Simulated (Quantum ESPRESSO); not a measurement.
# CaTiO3 (perovskite at 1598 K, I4/mcm): the O K absorption edge, part 4 of 4

What does one-electron theory with a core hole give for the O K edge of CaTiO3 (perovskite at 1598 K, I4/mcm)?

Quantum ESPRESSO 7.5; X-ray absorption near-edge structure, plane-wave PAW PBEsol, one-electron final states by a Lanczos continued fraction.

So far. Step 10 (Spectrum with FCH, O atom 5): Main maxima below 24 eV (height): 1.3 eV (1.26), 4.8 eV (2.28), 9.6 eV (1.08), 14.0 eV (1.91), 20.8 eV (1.14) and 23.1 eV (0.86).  Step 10 (Spectrum with FCH, O atom 5): The hole costs E(hole) − E(ground) = 524.84 eV, and the lowest empty level of the hole cell lies at 10.66 eV, which puts the zero at 535.50 eV. One term is added: -8.91 eV, since the hole is spin-paired here and a spin-polarised one costs that much less in the free atom (computed apart).

## Step 14: Cell with FCH, O atom 9

Level of this step: plane-wave PAW DFT, PBEsol, scalar-relativistic, self-consistent field (Quantum ESPRESSO).

The holes are 5.5 Å apart. The excited electron is left out and a uniform background balances the charge.

Contents of scf.in:

```
&control
   calculation='scf', prefix='x', pseudo_dir='../pp', outdir='tmp', tprnfor=.true.
/
&system
   ibrav=0, nat=10, ntyp=4, nbnd=44
   ecutwfc=52, ecutrho=560
   occupations='fixed'
   tot_charge=1
/
&electrons
   conv_thr=1.0e-07, electron_maxstep=120
   mixing_beta=0.5
/
ATOMIC_SPECIES
Ti 1.0 Ti.pbesol-spn-kjpaw.UPF
Ca 1.0 Ca.pbesol-spn-kjpaw.UPF
O 1.0 O.pbesol-n-kjpaw.UPF
O0 1.0 O.pbesol-n-kjpaw-1sch.UPF
CELL_PARAMETERS angstrom
  -5.49840000 0.00000000 0.00000000
  0.00000000 5.49840000 0.00000000
  2.74920000 -2.74920000 -3.89140000
ATOMIC_POSITIONS crystal
Ti   0.50000000 0.50000000 0.00000000
Ti   0.00000000 0.00000000 0.00000000
Ca   0.25000000 0.75000000 0.50000000
Ca   0.75000000 0.25000000 0.50000000
O    0.27160000 0.77160000 0.00000000
O    0.22840000 0.27160000 0.00000000
O    0.72840000 0.22840000 0.00000000
O    0.77160000 0.72840000 0.00000000
O0   0.25000000 0.25000000 0.50000000
O    0.75000000 0.75000000 0.50000000
K_POINTS automatic
5 5 5 0 0 0
```

The run is started by

```
OMP_NUM_THREADS=1 mpirun --oversubscribe --bind-to none -np 4 pw.x -nk 4 -in scf.in > scf.out
```

Output:

```text
     [... banner and references ...]
[banner, memory and clock lines left out]
using ibrav=0 with symmetry is DISCOURAGED, use correct ibrav instead

     G-vector sticks info

     bravais-lattice index     =            0
     lattice parameter (alat)  =      10.3905  a.u.
     unit-cell volume          =     793.9171 (a.u.)^3
     number of atoms/cell      =           10
     number of atomic types    =            4
     number of electrons       =        80.00
[...]
Forces acting on atoms (cartesian axes, Ry/au):

     atom    1 type  1   force =     0.00000000    0.00000000   -0.15248652
     atom    2 type  1   force =     0.00000000    0.00000000    0.15248652
     atom    3 type  2   force =     0.00000000    0.00000000   -0.00000000
[...]
atom    9 type  4   force =     0.00000000    0.00000000   -0.00000000
     atom   10 type  3   force =     0.00000000    0.00000000    0.00000000

     Total force =     0.216063     Total SCF correction =     0.000308

     XML data file, charge density, pseudopotentials, collected wavefunctions
[key lines of the parts left out:]
!    total energy              =    -886.68924686 Ry
convergence has been achieved in  22 iterations
```

It took 44 s on 4 MPI ranks of AMD EPYC 9R45, shared host; peak memory 0.31 GiB; 2.9 min of CPU time.

Energy with the hole: -95140.011 eV, cores included.

## Step 15: Spectrum with FCH, O atom 9

Contents of xspectra.in:

```
&input_xspectra
   calculation='xanes_dipole', edge='K'
   prefix='x', outdir='tmp', xiabs=4, xe0=9.7994
   xonly_plot=.false., x_save_file='xanes.sav'
   xniter=3000, xcheck_conv=20, xerror=0.005
   xcoordcrys=.false., xepsilon(1)=1, xepsilon(2)=0, xepsilon(3)=0
/
&plot
   xnepoint=413, xemin=-10, xemax=45, terminator=.true., cut_occ_states=.true.
   xgamma=0.4
/
&pseudos
   filecore='../O.wfc'
/
&cut_occ
   cut_desmooth=0.1, cut_stepl=0.05, cut_stepu=0.05, cut_ierror=1e-5
/
6 6 6 0 0 0
```

The run is started by

```
OMP_NUM_THREADS=1 mpirun --oversubscribe --bind-to none -np 4 xspectra.x -nk 4 -in xspectra.in > xspectra.out
```

Output:

```text
     [... banner and references ...]
Reading input_file

     calculation: xanes_dipole

     xepsilon  [cartesian coordinates]:   1.000000   0.000000   0.000000

     xonly_plot: FALSE
        => complete calculation: Lanczos + spectrum plot

     filecore (core-wavefunction file): ../O.wfc

     main plot parameters:
        cut_occ_states: TRUE
        gamma_mode:  constant
        -> using xgamma [eV]:  0.40
        xemin [eV]: -10.00
        xemax [eV]:  45.00
        xnepoint:  413
        xe0 [eV]:   9.799400 (energy zero read in input file)

[...]
Results of STEP 1 successfully written in x_save_file
     x_save_file name:
     ->  xanes.sav
     x_save_file version:  2

     ... End STEP 1 ...

     ... Begin STEP 2 ...

     The spectrum is calculated using the following parameters:
        xe0 [eV]:    9.7994
        the occupied states are elimintate from the spectrum
        xemin [eV]: -10.00
        xemax [eV]:  45.00
        xnepoint:  413
        constant broadening parameter [eV]:    0.400
        Core level energy [eV]:  -543.1
         (from electron binding energy of neutral atoms in X-ray data booklet)

     Cross-section successfully written in xanes.dat

     ... End STEP 2 ...

                                END JOB XSpectra
```

Wall time 91 s (4 MPI ranks); peak memory 0.26 GiB.

The O K spectrum, O atom 9, full core hole (charged cell) (energy from the lowest empty level; intensity scaled to a mean of 1 over the first 20 eV; the points at xe0, where the cut of filled states can leave a spike, are interpolated; polarised curves are means over the symmetry-equivalent atoms):

```csv
E (eV),isotropic,ε ⊥ c,ε ∥ c
-2.0,0.05,0.06,0.04
-1.4,0.07,0.08,0.05
-0.8,0.11,0.12,0.07
-0.2,0.18,0.22,0.09
0.4,0.41,0.54,0.15
1.0,0.92,1.27,0.22
1.6,1.21,1.67,0.29
2.2,0.78,0.92,0.51
2.8,0.71,0.45,1.25
3.4,1.05,0.50,2.16
4.0,1.38,1.01,2.13
4.6,2.06,1.83,2.54
5.2,1.94,1.59,2.65
5.8,1.16,0.75,1.99
6.4,0.66,0.55,0.86
7.0,0.60,0.69,0.41
7.6,0.76,1.00,0.28
8.2,0.76,1.02,0.25
8.8,0.86,1.16,0.27
9.4,1.04,1.40,0.32
10.0,1.03,1.35,0.38
10.6,0.97,1.24,0.42
11.2,0.86,0.99,0.59
11.8,0.93,0.97,0.86
12.4,1.09,0.78,1.71
13.0,1.50,0.73,3.04
13.6,1.66,0.57,3.86
14.2,1.86,0.63,4.32
14.8,1.22,0.76,2.13
15.4,0.85,0.80,0.95
16.0,0.58,0.57,0.59
16.6,0.54,0.60,0.41
17.2,0.68,0.86,0.32
17.8,0.88,1.20,0.26
18.4,0.72,0.98,0.20
19.0,0.65,0.87,0.20
19.6,0.80,1.07,0.26
20.2,0.83,1.08,0.31
20.8,1.03,1.36,0.36
21.4,1.04,1.34,0.43
22.0,0.89,1.10,0.49
22.6,0.95,1.19,0.48
23.2,0.74,0.88,0.46
23.8,0.51,0.56,0.40
24.4,0.39,0.42,0.34
25.0,0.38,0.38,0.36
25.6,0.38,0.35,0.46
26.2,0.42,0.37,0.51
26.8,0.44,0.42,0.48
27.4,0.45,0.45,0.43
28.0,0.55,0.59,0.46
28.6,0.63,0.69,0.49
29.2,0.65,0.67,0.59
29.8,0.68,0.64,0.75
30.4,0.66,0.57,0.84
31.0,0.70,0.63,0.85
31.6,0.69,0.70,0.68
```

Main maxima below 24 eV (height): 1.4 eV (1.27), 4.9 eV (2.22), 9.6 eV (1.07), 14.1 eV (1.91), 21.1 eV (1.09) and 22.5 eV (0.95). 

The hole costs E(hole) − E(ground) = 524.87 eV, and the lowest empty level of the hole cell lies at 10.65 eV, which puts the zero at 535.51 eV. With the free-atom term of -8.91 eV for this edge, the photon energy is 526.60 eV.

## Step 16: Another broadening

The final state's lifetime shortens with energy, so measured features broaden above the edge; the saved Lanczos coefficients are redrawn with a width that grows.

Contents of xspectra_plot.in:

```
&input_xspectra
   calculation='xanes_dipole', edge='K'
   prefix='x', outdir='tmp', xiabs=4, xe0=9.7994
   xonly_plot=.true., x_save_file='xanes.sav'
   xniter=3000, xcheck_conv=20, xerror=0.005
   xcoordcrys=.false., xepsilon(1)=1, xepsilon(2)=0, xepsilon(3)=0
/
&plot
   xnepoint=413, xemin=-10, xemax=45, terminator=.true., cut_occ_states=.true.
   gamma_mode='variable', gamma_energy(1)=4, gamma_energy(2)=25, gamma_value(1)=0.3, gamma_value(2)=2.5
/
&pseudos
   filecore='../O.wfc'
/
&cut_occ
   cut_desmooth=0.1, cut_stepl=0.05, cut_stepu=0.05, cut_ierror=1e-5
/
6 6 6 0 0 0
```

The run is started by

```
OMP_NUM_THREADS=1 xspectra.x -in xspectra_plot.in > xspectra_plot.out
```

Output:

```text
     [... banner and references ...]
Reading input_file
     -------------------------------------------------------------------------

     calculation: xanes_dipole

     xonly_plot: TRUE
        => only the spectrum plot

     main plot parameters:
        cut_occ_states: TRUE
        gamma_mode:  variable
        -> first, constant up to point ( 4.00, 0.30) [eV]
        -> then, linear up to point (25.00, 2.50) [eV]
        -> finally, constant up to xemax
        xemin [eV]: -10.00
        xemax [eV]:  45.00
        xnepoint:  413
[...]
xemin [eV]: -10.00
        xemax [eV]:  45.00
        xnepoint:  413
        energy-dependent broadening parameter:
         -> first, constant up to point ( 4.00, 0.30) [eV]
         -> then, linear up to point (25.00, 2.50) [eV]
         -> finally, constant up to xemax
        Core level energy [eV]:  -543.1
         (from electron binding energy of neutral atoms in X-ray data booklet)

     Cross-section successfully written in xanes.dat

     -------------------------------------------------------------------------
                                END JOB XSpectra
     -------------------------------------------------------------------------
[key lines of the parts left out:]
Fermi level [eV]:   8.9519
```

It took 4.4 s on 1 MPI rank; peak memory 0.05 GiB.

With a Lorentzian half width 0.3 eV up to 4 eV, rising linearly to 2.5 eV at 25 eV (counted from xe0, 0.8 eV below the zero used here), the maxima are 1.4 eV (1.47), 4.8 eV (2.11) and 13.6 eV (1.28).

## Step 17: With and without the hole

Both curves are counted from their own zero, so only the shift of weight within the empty states shows.

```csv
E (eV),no hole,FCH
-2.0,0.05,0.05
-1.0,0.09,0.09
0.0,0.22,0.23
1.0,0.78,0.96
2.0,1.39,0.86
3.0,0.63,0.86
4.0,1.16,1.37
5.0,2.15,2.20
6.0,1.45,0.95
7.0,0.96,0.62
8.0,0.71,0.77
9.0,0.75,0.88
10.0,0.88,1.04
11.0,0.90,0.95
12.0,0.98,1.05
13.0,0.91,1.55
14.0,1.35,1.90
15.0,1.93,1.09
16.0,0.72,0.57
17.0,0.60,0.57
18.0,0.56,0.64
19.0,0.56,0.59
20.0,0.80,0.99
21.0,1.11,1.13
22.0,0.77,0.81
23.0,0.77,0.85
24.0,0.63,0.58
25.0,0.42,0.42
26.0,0.43,0.46
27.0,0.44,0.48
28.0,0.54,0.58
29.0,0.57,0.69
30.0,0.50,0.65
31.0,0.52,0.69
32.0,0.46,0.67
```

With each curve scaled to its own mean, the area from −2 to 6 eV with the hole is 7.2 against 7.2, and the centre of weight from −1 to 20 eV moves by +0.1 eV (first and strongest maxima below 20 eV: 1.9 eV (1.47), 5.1 eV (2.16) and 14.8 eV (2.16) without the hole, 1.3 eV (1.26), 4.8 eV (2.28) and 14.0 eV (1.91) with it); the shape changes all the same, by 27 % r.m.s.

## Step 18: The sites side by side

```csv
atom,surroundings,onset shift (eV),energy of the highest intensity below 16 eV
5,"2 Ti at 1.95 Å (bent, 170°, site symmetry m2m)",+0.00,4.8
9,"2 Ti at 1.95 Å (linear, site symmetry 422)",+0.01,4.9
```

On one energy scale, from the first site's zero:

```csv
E (eV),atom 5,atom 9
-2.0,0.05,0.05
-1.0,0.09,0.09
0.0,0.23,0.22
1.0,0.96,0.91
2.0,0.86,0.92
3.0,0.86,0.81
4.0,1.37,1.38
5.0,2.20,2.18
6.0,0.95,0.96
7.0,0.62,0.59
8.0,0.77,0.79
9.0,0.88,0.88
10.0,1.04,1.03
11.0,0.95,0.87
12.0,1.05,0.98
13.0,1.55,1.49
14.0,1.90,1.90
15.0,1.09,1.07
16.0,0.57,0.58
17.0,0.57,0.62
18.0,0.64,0.87
19.0,0.59,0.65
20.0,0.99,0.81
21.0,1.13,1.08
22.0,0.81,0.89
23.0,0.85,0.84
24.0,0.58,0.46
25.0,0.42,0.38
26.0,0.46,0.41
27.0,0.48,0.45
28.0,0.58,0.54
29.0,0.69,0.65
30.0,0.65,0.67
31.0,0.69,0.70
32.0,0.67,0.65
```

## Step 19: Outcome

```yaml
absorber_and_edge: O K, atom 5 of the ground-state input (counted from 1)
surroundings: 2 Ti at 1.95 Å (bent, 170°, site symmetry m2m)
highest_intensity_below_16_ev: 4.8 eV above the zero, height 2.28
photon_energy_of_the_zero_with_the_added_terms: 526.6 eV (raw 535.5 eV; PBEsol puts this hole about 2 eV below PBE, itself good to a few eV)
```

The O K edge of atom 5, with 2 Ti at 1.95 Å (bent, 170°, site symmetry m2m), has its highest intensity of the first 16 eV at 4.8 eV above the zero, near 531 eV in photon energy (PBEsol puts this hole about 2 eV below PBE, itself good to a few eV), 2.3 times the mean level of the first 20 eV (Lorentzian half width 0.4 eV). The O K spectra of the 2 sites differ in shape by up to 7 % r.m.s. after the best shift, and their zeros spread over 0.01 eV. With each curve scaled to its own mean, the area from −2 to 6 eV with the hole is 7.2 against 7.2, and the centre of weight from −1 to 20 eV moves by +0.1 eV (first and strongest maxima below 20 eV: 1.9 eV (1.47), 5.1 eV (2.16) and 14.8 eV (2.16) without the hole, 1.3 eV (1.26), 4.8 eV (2.28) and 14.0 eV (1.91) with it); the shape changes all the same, by 27 % r.m.s. At the O K edge of atom 5 polarisation matters most near 14.0 eV, where the curves differ by 2.0 on this scale. The holes are only 5.5 Å apart, so the shape is probably not converged with cell size; no larger cell was run here. The structure is a published determination, not relaxed.

[Banner, clock and machine lines of the logs are left out without a mark of their own.]

[Logs are printed without paths, hosts, clocks, repeated set-up lines and the standing remarks that a program may print on its own settings, such as how far it seeks lower states.]

[Hosts, paths, dates, database ids (printed as entryN), source tags and the programs' standing remarks are cut or masked in the printed files.]

[Lists of maxima count a maximum above −3 eV only where it reaches 4 % of the highest in the window and stands out from its surroundings by 2 % of it (1.5 % where it reaches 55 %); shoulders and weaker maxima are passed over, and of the rest the first, up to two pre-edge ones and the few strongest are named.]
